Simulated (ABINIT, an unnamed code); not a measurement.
# Ag (Silver): vibrational entropy S against temperature, fitted and tested on a withheld row

System: Ag (Silver), 1 Ag in the cell, space group Fm-3m. Cell as run: a = 2.933, b = 2.933, c = 2.933 Å, angles 60.0, 60.0, 60.0°, 1 atoms.

Method: DFT PBE, scalar-relativistic, plane waves, PseudoDojo norm-conserving pseudopotentials (ABINIT 10.8.3). Settings shared by all rows: cutoff 37 Ha, 16×16×16 k-mesh, nonlocal form Legendre, Gaussian occupations, smearing width 0.01 Ha, 4×4×4 q-mesh, DOS mesh 19×19×19. These meshes don't fix the electron-phonon coupling of Ag (Silver): λ on the q mesh runs from 0.13 to 0.15 with the way of summing, weak coupling throughout. The base run prints -1.8 GPa, mostly the error of a finite basis; the relaxation, with a smoothed and higher cutoff, had brought the cell to rest. An error of this size shows a cutoff that is short for these files. λ is 0.13 by tetrahedra on the dense mesh and 0.14 by the unnamed code's sums without a broadening; neither is converged in the meshes. These are harmonic frequencies at zero temperature: anharmonic shifts and linewidths and thermal expansion are left out. The cutoff lies under the value recommended for these files.

Harmonic thermodynamic functions per atom, summed over the density of states scaled to three modes an atom; melting is ignored.

The table, with one value held back:

```csv
temperature (K),vibrational entropy S (J/mol-atom/K)
0,0.00
50,7.03
100,19.01
200,34.62
300,44.40
400,51.46
500,?
600,61.49
700,65.32
800,68.64
900,71.57
1000,74.19
```

Q: What vibrational entropy S should the row at temperature = 500 K hold? Fit a suitable law to the other rows.

**Law.** At high temperature the harmonic entropy is S = 3R [ln(T/θ₀) + 1] + b/T², with kθ₀ the geometric mean of ħω, so S − 3R ln T is a straight line in 1/T² (3R = 24.943 J/(mol K), T in K). Only rows from 300 K up are used. In symbols, S − 3R ln T = c0 + c1 (10⁴/T²), with vibrational entropy S in J/mol-atom/K.

**Fit.** Least squares on 7 rows: the means are 0.0371096 for 10⁴/T² and -98.0473 for S − 3R ln T; the sums about the means are Sxx = 0.00829651 and Sxy = 0.0196559. So c1 = Sxy/Sxx = 2.3692 and c0 = -98.0473 − c1 × 0.0371096 = -98.1352.

```csv
temperature (K),10⁴/T²,S − 3R ln T,computed,fit,computed − fit
300,0.11111,-97.8717,44.40,44.400,0.000
400,0.0625,-97.9875,51.46,51.460,0.000
600,0.027778,-98.0712,61.49,61.492,-0.002
700,0.020408,-98.0862,65.32,65.319,0.001
800,0.015625,-98.0969,68.64,68.639,0.001
900,0.012346,-98.1049,71.57,71.569,0.001
1000,0.01,-98.1129,74.19,74.191,-0.001
```

The intercept is 3R (1 − ln θ₀), so θ₀ = exp(1 − c0/3R) = 139 K, or 96.6 cm⁻¹.

**Prediction.** At temperature = 500 K, 10⁴/T² = 0.04, the fit gives S − 3R ln T = -98.0404, so the law predicts 56.973 J/mol-atom/K. The computed value is 56.98 J/mol-atom/K, within one unit of its last digit of the prediction. The row lies between fitted rows, so this is an interpolation.

Wall times in the study that this comes from, which may hold more runs than are used here (ABINIT, PBE, Ag, 1 atom, k-mesh 16×16×16, cutoff 37 Ha), on shared hosts:

| run | q-mesh | hardware | wall time |
| --- | --- | --- | --- |
| single point | – | 16 MPI ranks of Arm Neoverse V2 | 5.8 s |
| phonons by linear response | 4×4×4 | 16 MPI ranks of Arm Neoverse V2 | 19 min |
| phonon density of states | 4×4×4 | 1 thread of Arm Neoverse V2 | 0.67 s |

Each time is that of one step. Some steps read the files of earlier runs, which need not all be listed here.

[Host names and launcher messages were left out of these logs when they were recorded.]

[Logs are printed without paths, hosts, clocks, repeated set-up lines and the standing remarks that a program may print on its own settings, such as how far it seeks lower states.]

[Hosts, paths, dates, database ids (printed as entryN), source tags and the programs' standing remarks are cut or masked in the printed files.]
